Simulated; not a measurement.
# The GaAs/GaP superlattice along [001]: levels across the interface, part 2 of 3

Wanted: how the levels line up in the GaAs/GaP superlattice along [001].

DFT, LDA, plane-wave PAW, default files, scalar-relativistic.

So far: Set-up; Relaxation.

## 3. Layer-resolved bands, DOS and potential

The main run: states along the in-plane path, weighed by the side they lie on, with the projected DOS and the planar potential.

input.yaml

```yaml
crystal:
  lattice:
    - [3.8540855109, 0.0, 0.0]
    - [0.0, 3.8540855109, 0.0]
    - [0.0, 0.0, 22.1264807777]
  atoms:
    - { symbol: Ga, position: [0.0, 0.0, 0.0004492599] }
    - { symbol: As, position: [0.5, 0.0, 0.0652223217] }
    - { symbol: Ga, position: [0.5, 0.5, 0.1298965138] }
    - { symbol: As, position: [0.0, 0.5, 0.1946580588] }
    - { symbol: Ga, position: [0.0, 0.0, 0.2594176057] }
    - { symbol: As, position: [0.5, 0.0, 0.3241771525] }
    - { symbol: Ga, position: [0.5, 0.5, 0.3889386975] }
    - { symbol: As, position: [0.0, 0.5, 0.4536128896] }
    - { symbol: Ga, position: [0.0, 0.0, 0.5183859514] }
    - { symbol: P, position: [0.5, 0.0, 0.5786163003] }
    - { symbol: Ga, position: [0.5, 0.5, 0.6389358423] }
    - { symbol: P, position: [0.0, 0.5, 0.6991738268] }
    - { symbol: Ga, position: [0.0, 0.0, 0.7594176057] }
    - { symbol: P, position: [0.5, 0.0, 0.8196613845] }
    - { symbol: Ga, position: [0.5, 0.5, 0.879899369] }
    - { symbol: P, position: [0.0, 0.5, 0.940218911] }
kpoints:
  mp_grid: { grid: [6, 6, 2] }
scf:
  occupations: { method: fermi_dirac, width: 0.02 }
  n_extra_bands: 17
hamiltonian:
  xc: lda
  pseudopotentials: { kind: paw }
output:
  forces: true
  stress: true
  write_potential: true
  volumetric_format: []
  dos:
    projected: true
    de: 0.05
    e_range: [-30, 12]
    nscf_kmesh: { grid: [10, 10, 2] }
    method: { smearing: { sigma: 0.1, scheme: gaussian } }
  eigenstates:
    kpoints:
      - [0.5, 0.5, 0.0]
      - [0.46428571, 0.46428571, 0.0]
      - [0.42857143, 0.42857143, 0.0]
      - [0.39285714, 0.39285714, 0.0]
      - [0.35714286, 0.35714286, 0.0]
      - [0.32142857, 0.32142857, 0.0]
      # [... 26 more points ...]
      - [0.5, 0.4, 0.0]
      - [0.5, 0.45, 0.0]
    e_range: [-8.0, 6.0]
    unfold:
      supercell_matrix: [[1, 0, 0], [0, 1, 0], [0, 0, 1]]
      layers: { axis: 3, edges: [0.13456, 0.31942, 0.63927, 0.81942] }
```

On the command line:

```console
dft run input.yaml --threads 3 --pin off --max-ram 8192MiB --backend cpu --events-out ev --progress --plain --runs-dir out
```

Numbers of over 12 decimals in the logs are rounded to 6 here.

Output:

```text
[...]
Crystal: 16 atoms, lattice volume = 328.666 Å³
Basis set: ecut = 420 eV, 6465 PW (Γ)
Bands: 109, of which v1, the nominal top of the filled ones, is band 92 counted from 1 (91 counted from 0)
Symmetry: 8 space group operations
[...]
k-points: 20 of 72
[...]
SCF iter   1: F=—  HF=-51660.112040 eV  |F-HF|=—  |Δ(HF+E_count)|=         —  Δρ=5.99e-3  dr2=1.33e-1  ethr=1.77e-3  ⟨swp⟩=7.2  Hψ=8891  notcnv=0  defer=21
[...]
SCF iter   8: F=-51660.070750 eV  HF=-51660.070750 eV  |F-HF|=7.51e-9  |Δ(HF+E_count)|=   2.41e-7  Δρ=4.06e-6  dr2=5.18e-8  ethr=5.43e-11  ⟨swp⟩=16.4  Hψ=19232  notcnv=0
SCF 1 converged in 8 iterations: F = -51660.070750 eV  dr2 = 5.18e-8
[...]
NSCF: frozen V_eff on 42 k-points
[...]
SCF converged after 8 iterations
Free energy (F): -51660.070750 eV
[...]
Internal energy: -51660.070750 eV  (E = F + TS)
E sigma→0 (E₀):  -51660.070750 eV
Fermi energy:    8.598359 eV
[...]
--- Forces (eV/Å), atoms counted from 1 ---
  atom   1  Ga     0.00000000     0.00000000     0.00039303
  atom   2  As     0.00000000     0.00000000     0.00270064
  atom   3  Ga    -0.00000000     0.00000000    -0.00104232
  atom   4  As    -0.00000000     0.00000000    -0.00053912
  atom   5  Ga    -0.00000000     0.00000000     0.00000000
  atom   6  As     0.00000000     0.00000000     0.00053912
  atom   7  Ga     0.00000000     0.00000000     0.00104232
  atom   8  As    -0.00000000     0.00000000    -0.00270064
  atom   9  Ga    -0.00000000     0.00000000    -0.00039303
  atom  10  P      0.00000000     0.00000000    -0.00322190
  atom  11  Ga     0.00000000     0.00000000     0.00102590
  atom  12  P      0.00000000     0.00000000     0.00024289
  atom  13  Ga    -0.00000000     0.00000000     0.00000000
  atom  14  P      0.00000000     0.00000000    -0.00024289
  atom  15  Ga     0.00000000     0.00000000    -0.00102590
  atom  16  P     -0.00000000     0.00000000     0.00322190
  max |Σ_I F_I| component: 1.31e-27 eV/Å
--- Stress (GPa, compression-positive) ---
        1.286374       0.000000       0.000000
        0.000000       1.286374       0.000000
        0.000000       0.000000       0.006265
  P = ⅓ Tr σ = 0.8597 GPa (8.597 kbar)
--- Band table (eV; the first three rows and the last of 20) ---
  k-point 0: bands = [... 88 lower, 7.3327, 7.8671, 8.0498, 8.0498, 9.1550, 9.1641, 9.2035, 9.4408, ... 13 higher]
  k-point 1: bands = [... 88 lower, 7.6361, 7.6361, 7.9541, 7.9541, 9.1611, 9.1802, 9.5087, 9.6713, ... 13 higher]
  k-point 2: bands = [... 88 lower, 7.3584, 7.3758, 7.3850, 7.9608, 9.5158, 9.8635, 10.0116, 10.0470, ... 13 higher]
  k-point 19: bands = [... 88 lower, 4.9284, 4.9516, 4.9953, 4.9953, 9.4972, 9.4972, 9.6348, 9.6348, ... 13 higher]
```

It took 2.1 min on 3 threads of Intel Xeon at 2.80GHz (Skylake/Cascade Lake), shared host; peak memory 1.6 GiB; 5.2 min of CPU time.

Reading the cycles: dr2 is the Hartree energy of the density residual (eV), the measure of convergence; HF is the Harris–Foulkes estimate of the energy, which meets the free energy F at convergence.

This step gave:

```yaml
free_energy: -51660.0708 eV
fermi_energy: 8.598 eV
pressure: 0.8597 GPa
gap_on_the_k_mesh: 1.105 eV
zero_of_energy: valence-band maximum
share_of_occupied_states_in_no_projected_shell: 0.0023 of the occupied states in the window
```

A(k,E), total over k along the path and E. Zero: valence-band maximum.

Ten even steps from '0' (0.2 eV⁻¹) to '9' (12.9 eV⁻¹), each cell a mean:
```
00223324465354444310000001222222400
23224464435633433211122222214310142
74344421013554345434322344354322137
13442101100243334443442211211366631
33211100000024342111112212000002333
11000000000001210000000010000000011
00000000000000100000000000000000000
00000000000113331111000000000000000
00000000012334344432222110000000000
00000001333232222233433455100000000
00000024434522322324466666641000000
00001442122135554444534312566410000
11257534323454445332120144343565211
68963221244543334511002211245347986
98544223545210001242221111225753489
44433344441001210022100111000145434
00122232200111012102120000000000100
00000121012000000110101000000000000
00000211210000000002020100000000000
00013121000111111000202222222100000
11343212221110001122132344445564211
67643221111000000011223322222235776
```
Columns: k along the path (Å⁻¹) from 0 to 2.78; rows upwards: E (eV) from -7.15 to 3.54.

A(k,E), GaAs middle over k along the path and E. Zero: valence-band maximum.

Ten even steps from '0' (0.04 eV⁻¹) to '9' (2.41 eV⁻¹), each cell a mean:
```
00222314336444344300000000121222400
23224464433643433111122221113310142
74343321012464445344321223244322137
13432101000034443331222100211366631
33211100000002221001112111000002333
11000000000000100000000010000000001
00000000000000100000000000000000000
00000000000124442221100000000000000
00000000023443345432233221000000000
00000001333222222223334677200000000
00000034333422322334475323951000000
00002542122135664544412100267510000
11367534324565455220010133233476211
79942221254421012411002201234346997
97444324533000000142221111123654479
22333333220001110012100111000013322
00011122100110001102110000000000000
00000121011000000110201000000000000
00001210210000000002021100000000000
00013121000111111000202222233210000
22443222221110001122133455556677422
77432211111000000011223322222112577
```
Columns: k along the path (Å⁻¹) from 0 to 2.78; rows upwards: E (eV) from -7.15 to 3.54.

A(k,E), GaP middle over k along the path and E. Zero: valence-band maximum.

Values in eV⁻¹, 12 rows by 16 columns, each cell a mean:
```
0.44 0.72 0.99 1.13 1.56 1.08 1.06 0.95 0.51 0.26 0.31 0.42 0.67 0.75 0.57 0.49
1.10 0.94 0.78 0.37 0.63 1.24 0.89 1.04 0.85 0.78 0.77 0.79 0.89 1.01 0.92 1.06
0.72 0.55 0.26 0.13 0.08 0.57 1.12 0.86 0.56 0.48 0.43 0.33 0.13 0.19 0.59 0.71
0.09 0.07 0.05 0.04 0.06 0.12 0.29 0.18 0.10 0.07 0.08 0.08 0.04 0.04 0.06 0.09
0.04 0.04 0.04 0.08 0.35 0.62 0.83 0.78 0.61 0.28 0.13 0.10 0.06 0.04 0.04 0.04
0.05 0.06 0.17 0.72 0.84 0.91 0.69 0.70 0.75 1.11 1.32 1.32 0.48 0.12 0.06 0.05
0.17 0.47 1.14 0.84 0.68 0.85 1.13 1.05 0.96 1.00 0.88 0.95 1.28 1.06 0.43 0.17
1.66 1.59 0.76 0.62 0.98 1.21 1.03 1.08 0.80 0.44 0.52 0.41 0.98 1.14 1.48 1.64
1.23 0.92 0.94 1.16 0.91 0.38 0.42 0.42 0.60 0.50 0.25 0.30 0.28 0.71 1.09 1.26
0.12 0.19 0.43 0.44 0.38 0.24 0.09 0.20 0.34 0.38 0.23 0.08 0.08 0.09 0.12 0.11
0.08 0.23 0.53 0.40 0.24 0.28 0.31 0.29 0.29 0.37 0.50 0.53 0.52 0.35 0.12 0.08
0.89 1.08 0.73 0.54 0.41 0.24 0.18 0.22 0.44 0.73 0.94 1.04 1.08 1.26 1.33 0.90
```
Columns: k along the path (Å⁻¹) from 0 to 2.78; rows upwards: E (eV) from -7.15 to 3.54.

Peaks of A(k,E) at the labelled points: for each region the eleven nearest the zero at most, each over 6 % of that point's highest, less those above the energy where the solved bands run out; weight and spread sum the levels within three half widths or 0.3 eV, so near peaks share levels. Peaks of the spectral function, the first 40 of 84 rows:

| point | weight on | E (eV) | A (1/eV) | weight near the peak | rms spread of levels (eV) |
| --- | --- | --- | --- | --- | --- |
| M | total | -7.03 | 10.07 | 8 | 0.153 |
| M | total | -3.79 | 9.537 | 12 | 0.208 |
| M | total | -3.43 | 17.2 | 11 | 0.204 |
| M | total | -2.99 | 10.54 | 8 | 0.204 |
| M | total | 1.23 | 5.86 | 4 | 0.118 |
| M | total | 1.41 | 5.961 | 4 | 0.118 |
| M | total | 2.37 | 11.31 | 8 | 0.119 |
| M | total | 2.55 | 11.28 | 8 | 0.119 |
| M | GaAs middle | -6.87 | 2.785 | 1.426 | 0.06 |
| M | GaAs middle | -3.39 | 3.379 | 2.683 | 0.23 |
| M | GaAs middle | -2.99 | 2.348 | 1.779 | 0.19 |
| M | GaAs middle | 1.23 | 1.078 | 0.73 | 0.118 |
| M | GaAs middle | 1.41 | 1.077 | 0.73 | 0.118 |
| M | GaAs middle | 2.37 | 2.039 | 1.451 | 0.118 |
| M | GaAs middle | 2.55 | 2.063 | 1.451 | 0.118 |
| M | GaP middle | -3.81 | 2.601 | 2.172 | 0.2 |
| M | GaP middle | -3.45 | 2.698 | 1.855 | 0.174 |
| M | GaP middle | -2.99 | 1.517 | 1.094 | 0.204 |
| M | GaP middle | 1.23 | 1.043 | 0.721 | 0.118 |
| M | GaP middle | 1.41 | 1.09 | 0.721 | 0.118 |
| M | GaP middle | 2.37 | 2.123 | 1.478 | 0.117 |
| M | GaP middle | 2.55 | 2.071 | 1.478 | 0.117 |
| Γ | total | -2.69 | 6.665 | 6 | 0.248 |
| Γ | total | -2.47 | 6.69 | 4 | 0.121 |
| Γ | total | -1.89 | 11.48 | 6 | 0.068 |
| Γ | total | -0.77 | 8.008 | 4 | 0.061 |
| Γ | total | -0.01 | 5.823 | 3 | 0.086 |
| Γ | total | 1.13 | 7.473 | 4 | 0.117 |
| Γ | total | 1.63 | 4.721 | 4 | 0.217 |
| Γ | total | 1.91 | 6.087 | 5 | 0.252 |
| Γ | total | 2.29 | 5.968 | 6 | 0.318 |
| Γ | total | 2.69 | 5.596 | 6 | 0.315 |
| Γ | total | 3.05 | 6.224 | 6 | 0.289 |
| Γ | GaAs middle | -2.45 | 1.816 | 0.788 | 0.044 |
| Γ | GaAs middle | -1.89 | 2.284 | 1.152 | 0.062 |
| Γ | GaAs middle | -0.79 | 1.279 | 0.62 | 0.06 |
| Γ | GaAs middle | -0.01 | 1.539 | 0.783 | 0.077 |
| Γ | GaAs middle | 1.13 | 0.683 | 0.376 | 0.136 |
| Γ | GaAs middle | 1.39 | 0.667 | 0.459 | 0.196 |
| Γ | GaAs middle | 1.91 | 1.587 | 1.157 | 0.209 |

The DOS has structure finer than the step of the table below, so its rows give means over 1 eV, whole bins alone (the curve runs from -16.9 to 3.28 eV). Peaks (eV: height): total -14.9: 299; Ga 4p -3.9: 3.17, -2.9: 3.81, -1.9: 3.41, 2.3: 4.52; P 3p -6.9: 4.03, -2.5: 4.08, -2.0: 4.32, -1.3: 3.07; As 4p -6.7: 3.18, -2.9: 3.74, -1.8: 3.93, -1.3: 3.69; Ga 4s -10.9: 1.24, -6.8: 6.63, -5.4: 1.11, 2.3: 2.93.

The DOS by E, zero at the valence-band maximum; means over each step; 7 of 8 lines; values in states/eV/cell:

| E (eV) | total | Ga 4p | P 3p | As 4p | Ga 4s | As 4s | P 3s |
| --- | --- | --- | --- | --- | --- | --- | --- |
| -16 | 0 | 0 | 0 | 0 | 0 | 0 | 0 |
| -15 | 80.0 | 0.117 | 0.170 | 0.149 | 0.0308 | 0.284 | 0.237 |
| -14 | 0 | 0 | 0 | 0 | 0 | 0 | 0 |
| -13 | 0.846 | 0.102 | 0.00892 | 0.0142 | 0.288 | 0.271 | 0.145 |
| -12 | 3.55 | 0.745 | 0.0730 | 0.0861 | 0.835 | 1.05 | 0.638 |
| -11 | 7.64 | 1.79 | 0.141 | 0.121 | 1.07 | 2.58 | 1.60 |
| -10 | 3.97 | 1.09 | 0.0501 | 0.0195 | 0.239 | 0.711 | 1.68 |
| -9 | 0 | 0 | 0 | 0 | 0 | 0 | 0 |
| -8 | 0 | 0 | 1.0e-4 | 1.7e-5 | 1.4e-4 | 0 | 0 |
| -7 | 7.11 | 0.611 | 1.69 | 1.42 | 3.03 | 0.125 | 0.172 |
| -6 | 4.51 | 0.486 | 0.897 | 1.06 | 1.53 | 0.233 | 0.252 |
| -5 | 2.17 | 0.245 | 0.501 | 0.474 | 0.586 | 0.163 | 0.172 |
| -4 | 7.17 | 2.28 | 2.27 | 1.77 | 0.468 | 0.139 | 0.156 |
| -3 | 10.5 | 3.33 | 3.46 | 2.96 | 0.431 | 0.121 | 0.129 |
| -2 | 10.2 | 2.94 | 3.45 | 3.32 | 0.220 | 0.0652 | 0.0640 |
| -1 | 5.63 | 1.34 | 1.66 | 2.42 | 0.0738 | 0.0264 | 0.0206 |
| 0 | 0.669 | 0.110 | 0.168 | 0.375 | 0.00187 | 7.6e-4 | 6.5e-4 |
| 1 | 0.822 | 0.302 | 0.0725 | 0.0471 | 0.171 | 0.0658 | 0.0861 |
| 2 | 8.31 | 2.59 | 1.01 | 0.883 | 1.80 | 0.536 | 0.613 |

Simulated valence spectra by photon energy, shown to 13 eV, since a deeper line would dwarf them at some energies; the 100 % can be that line's tail at the edge; this run's widths, added to any smearing of the DOS itself: Gaussian 0.3 eV, Lorentzian 0.1 eV plus 0.08 an eV of depth. Table of intensity by binding energy, zero at the valence-band maximum; values in % of the maximum within 13 eV:

| binding energy (eV) | 21.2 eV | 150 eV | 1486.7 eV | 2984.3 eV | 5414.7 eV |
| --- | --- | --- | --- | --- | --- |
| -1.0 | 1.70 | 1.89 | 2.60 | 2.15 | 1.57 |
| -0.5 | 2.71 | 2.13 | 3.24 | 2.80 | 2.07 |
| 0.0 | 11.4 | 3.14 | 7.53 | 7.44 | 5.57 |
| 0.5 | 33.0 | 6.05 | 18.3 | 19.0 | 14.3 |
| 1.0 | 62.5 | 10.3 | 33.7 | 35.6 | 27.1 |
| 1.5 | 88.3 | 14.9 | 47.7 | 50.4 | 38.7 |
| 2.0 | 99.7 | 17.6 | 55.3 | 58.9 | 45.8 |
| 2.5 | 98.1 | 17.6 | 56.3 | 60.7 | 48.0 |
| 3.0 | 88.6 | 17.0 | 53.7 | 58.8 | 47.7 |
| 3.5 | 71.3 | 14.8 | 46.3 | 51.4 | 42.7 |
| 4.0 | 57.5 | 13.6 | 40.3 | 45.0 | 38.1 |
| 4.5 | 28.6 | 9.89 | 26.9 | 31.3 | 28.5 |
| 5.0 | 19.4 | 8.92 | 25.0 | 30.7 | 29.6 |
| 5.5 | 21.7 | 10.1 | 30.3 | 38.4 | 37.9 |
| 6.0 | 28.9 | 12.3 | 40.6 | 52.9 | 53.1 |
| 6.5 | 40.7 | 15.7 | 56.4 | 75.4 | 76.9 |
| 7.0 | 32.4 | 15.2 | 48.9 | 64.6 | 66.1 |
| 7.5 | 11.3 | 10.7 | 22.8 | 26.7 | 25.9 |
| 8.0 | 5.01 | 10.2 | 16.2 | 16.2 | 14.5 |
| 8.5 | 3.32 | 11.4 | 16.5 | 15.5 | 13.4 |
| 9.0 | 3.05 | 13.7 | 20.4 | 19.5 | 17.0 |
| 9.5 | 4.24 | 18.0 | 30.8 | 32.0 | 29.0 |
| 10.0 | 7.69 | 25.9 | 53.9 | 61.7 | 58.8 |
| 10.5 | 10.0 | 33.8 | 76.6 | 92.5 | 91.7 |
| 11.0 | 8.42 | 38.8 | 82.7 | 98.9 | 98.7 |
| 11.5 | - | 43.4 | 77.5 | 85.7 | 82.9 |
| 12.0 | - | 52.0 | 74.6 | 71.9 | 64.5 |
| 12.5 | - | 68.4 | 80.1 | 64.0 | 50.3 |

Maxima picked by a test of local sharpness, so broad peaks and shoulders can be missing; peaks within 0.45 eV of a curve's cut are left out. Valence peaks, by row:

| photon energy (eV) | binding energy (eV) | height (% of the maximum within 13 eV) | main shell | its share (%) |
| --- | --- | --- | --- | --- |
| 21.2 | 10.55 | 10.08 | Ga 4p | 63.01 |
| 21.2 | 6.65 | 42.46 | As 4p | 69.1 |
| 21.2 | 2.6 | 99.03 | As 4p | 62.16 |
| 21.2 | 2 | 100 | As 4p | 63.86 |
| 150 | 14.95 | 909.4 | Ga 3d | 99.87 |
| 150 | 6.75 | 16.61 | Ga 3d | 40.56 |
| 150 | 2.7 | 18.01 | P 3p | 50.32 |
| 150 | 2 | 17.68 | P 3p | 51.85 |
| 1487 | 14.95 | 803.8 | Ga 3d | 99.15 |
| 1487 | 10.9 | 82.96 | As 4s | 32.6 |
| 1487 | 6.7 | 59.39 | Ga 4s | 47.34 |
| 1487 | 2.7 | 57.88 | As 4p | 46.38 |
| 1487 | 2 | 55.43 | As 4p | 50.65 |
| 2984 | 14.95 | 406.9 | Ga 3d | 97.53 |
| 2984 | 10.85 | 100 | As 4s | 46.34 |
| 2984 | 6.7 | 79.76 | Ga 4s | 59.22 |
| 2984 | 2.7 | 63.03 | As 4p | 49.05 |
| 2984 | 2 | 59.05 | As 4p | 54.74 |
| 5415 | 14.95 | 164.7 | Ga 3d | 93.53 |
| 5415 | 10.85 | 100 | As 4s | 55.41 |
| 5415 | 6.7 | 81.63 | Ga 4s | 67.93 |
| 5415 | 2.75 | 50.64 | As 4p | 46.28 |
| 5415 | 2 | 45.93 | As 4p | 53.86 |

The planar mean, electrostatic potential oscillates, so the rows of the table below give means over windows of 2.88 Å about each position, cut where the curve ends. Its maxima inside the range that stand out by 2 % of the span (Å: eV): 1.5: -0.434, 4.3: -0.433, 7.2: -0.455, 10.0: -0.423, 13.7: -2.86, 16.4: -2.87, 19.9: -2.87. Its minima: 2.8: -2.83, 5.8: -2.83, 8.6: -2.83, 12.8: -6.41, 15.5: -6.42, 18.1: -6.42, 20.8: -6.42.

From the valence-band maximum. The planar mean, electrostatic potential by z; means over each step:

| z (Å) | planar mean, electrostatic potential (eV) |
| --- | --- |
| 1.44 | -2.14 |
| 4.32 | -2.13 |
| 7.20 | -2.13 |
| 10.08 | -2.14 |
| 12.96 | -3.93 |
| 15.84 | -3.94 |
| 18.72 | -3.95 |
| 21.60 | -4.51 |

Shapes are the site's partial DOS without matrix elements, which overweights lines from ligand s bands. The intensity by emission energy less the core level's binding energy, zero at the valence-band maximum; read off at these points; 7 of 15 lines; values in % of the unpolarised maximum:

| emission energy less the core level's binding energy (eV) | Ga K-beta valence | Ga K-beta valence, E along x | Ga K-beta valence, E along y | Ga K-beta valence, E along z | Ga L3-N1 | As K-beta valence | As K-beta valence, E along x |
| --- | --- | --- | --- | --- | --- | --- | --- |
| -16.0 | 5.06 | 5.03 | 5.03 | 5.12 | 2.75 | 2.96 | 2.92 |
| -15.0 | 7.24 | 7.20 | 7.20 | 7.33 | 4.41 | 3.83 | 3.78 |
| -14.0 | 10.5 | 10.4 | 10.4 | 10.6 | 7.63 | 4.24 | 4.18 |
| -13.0 | 17.4 | 17.2 | 17.2 | 17.7 | 17.3 | 4.94 | 4.87 |
| -12.0 | 29.1 | 28.8 | 28.8 | 29.6 | 30.5 | 6.25 | 6.16 |
| -11.0 | 38.8 | 38.5 | 38.5 | 39.4 | 34.5 | 7.63 | 7.50 |
| -10.8 | 39.3 | 39.0 | 39.0 | 39.8 | 33.0 | 7.89 | 7.75 |
| -10.7 | 39.3 | 39.0 | 39.0 | 39.7 | 31.9 | 8.02 | 7.88 |
| -10.0 | 34.1 | 34.0 | 34.0 | 34.3 | 21.8 | 9.19 | 8.99 |
| -9.0 | 22.7 | 22.7 | 22.7 | 22.8 | 15.6 | 12.8 | 12.4 |
| -8.0 | 20.2 | 20.1 | 20.1 | 20.2 | 27.9 | 21.3 | 20.6 |
| -7.0 | 26.4 | 26.4 | 26.4 | 26.5 | 88.4 | 36.6 | 35.5 |
| -6.0 | 32.9 | 32.8 | 32.8 | 33.0 | 74.5 | 44.9 | 44.2 |
| -5.0 | 44.9 | 44.8 | 44.8 | 45.1 | 39.5 | 50.6 | 50.1 |
| -4.0 | 75.1 | 74.9 | 74.9 | 75.5 | 27.7 | 70.4 | 69.9 |
| -3.0 | 98.1 | 97.6 | 97.6 | 98.9 | 22.7 | 93.0 | 92.4 |
| -2.6 | 99.9 | 99.5 | 99.5 | 101 | 19.8 | 98.3 | 98.0 |
| -2.0 | 92.7 | 92.4 | 92.4 | 93.4 | 14.8 | 99.1 | 99.7 |
| -1.0 | 60.8 | 60.9 | 60.9 | 60.5 | 7.36 | 78.4 | 81.1 |
| 0.0 | 29.3 | 29.6 | 29.6 | 28.7 | 3.16 | 43.8 | 46.2 |
| 1.0 | 14.6 | 14.7 | 14.7 | 14.4 | 1.94 | 21.8 | 22.9 |

Window up to 3.3 eV. Shell moments, by row:

| element | shell | occupied states an atom | centre of occupied part (eV) | rms width of occupied part (eV) | centre up to the window's top (eV) | rms width up to the window's top (eV) |
| --- | --- | --- | --- | --- | --- | --- |
| Ga | 4s | 1.101 | -7.398 | 2.892 | -4.563 | 5.077 |
| Ga | 4p | 1.899 | -5.097 | 3.759 | -3.212 | 4.605 |
| Ga | 3d | 9.983 | -14.88 | 0.8134 | -14.87 | 0.9048 |
| As | 4s | 1.443 | -10.41 | 2.673 | -8.52 | 5.165 |
| As | 4p | 3.547 | -3.416 | 2.46 | -2.665 | 3.037 |
| P | 3s | 1.316 | -9.93 | 2.716 | -7.772 | 5.279 |
| P | 3p | 3.633 | -3.667 | 2.426 | -2.879 | 3.06 |

Shapes are the site's partial DOS without matrix elements, which overweights lines from ligand s bands. Emission peaks, by row:

| line | energy (eV) | height (%) |
| --- | --- | --- |
| Ga K-beta valence | -10.75 | 39.32 |
| Ga K-beta valence | -2.65 | 100 |
| Ga K-beta valence, E along x | -10.75 | 39.07 |
| Ga K-beta valence, E along x | -2.65 | 99.56 |
| Ga K-beta valence, E along y | -10.75 | 39.07 |
| Ga K-beta valence, E along y | -2.65 | 99.56 |
| Ga K-beta valence, E along z | -10.8 | 39.83 |
| Ga K-beta valence, E along z | -2.65 | 100.9 |
| Ga L3-N1 | -11.25 | 35.06 |
| Ga L3-N1 | -6.65 | 100 |
| As K-beta valence | -2.25 | 100 |
| As K-beta valence, E along x | -2.2 | 100.1 |
| As K-beta valence, E along y | -2.2 | 100.1 |
| As K-beta valence, E along z | -2.35 | 99.95 |
| As L3-N1 | -10.95 | 100 |
| As L3-N1 | -6.2 | 17.39 |
| P K-beta | -6.7 | 41.02 |
| P K-beta | -2.55 | 100 |
| P K-beta, E along x | -6.7 | 41.5 |
| P K-beta, E along x | -2.5 | 100.5 |
| P K-beta, E along y | -6.7 | 41.5 |
| P K-beta, E along y | -2.5 | 100.5 |
| P K-beta, E along z | -6.65 | 40.04 |
| P K-beta, E along z | -2.6 | 99.15 |
| P K-beta, E along z | -2.05 | 98.89 |
| P L2,3 | -15.05 | 10.08 |
| P L2,3 | -10.4 | 100 |
| P L2,3 | -6.5 | 17.84 |
| P L2,3 | -4.3 | 10.61 |

The spectra weight each projected shell by its atomic cross section (Dirac–Hartree–Slater) and angular factor, for unpolarised light with the analyser at 90° from the beam. Broadening, on top of any smearing of the DOS itself: a Gaussian of 0.3 eV and a Lorentzian of 0.1 eV plus 0.08 times the binding energy (full widths), Fermi edge at 20 K. Curves are cut 10 eV under the photon energy, above any shell that the free atom's threshold puts out of reach, or at the lower edge of the window: 11.2 eV at 21.2 eV, 16.9 eV at 150 eV, 16.9 eV at 1486.7 eV, 16.9 eV at 2984.3 eV and 16.9 eV at 5414.7 eV. Dipole terms alone, which is rough above 3 keV; no background, satellites or final-state effects.

(Part 2 of 3 ends here.)

[Logs are printed without paths, hosts, clocks, repeated set-up lines and the standing remarks that a program may print on its own settings, such as how far it seeks lower states.]

[Hosts, paths, dates, database ids (printed as entryN), source tags and the programs' standing remarks are cut or masked in the printed files.]

[Maps of the electrostatic potential energy from the program leave out the sawtooth potential of an applied field or a dipole correction, so their vacuum need not be flat; work functions include it.]
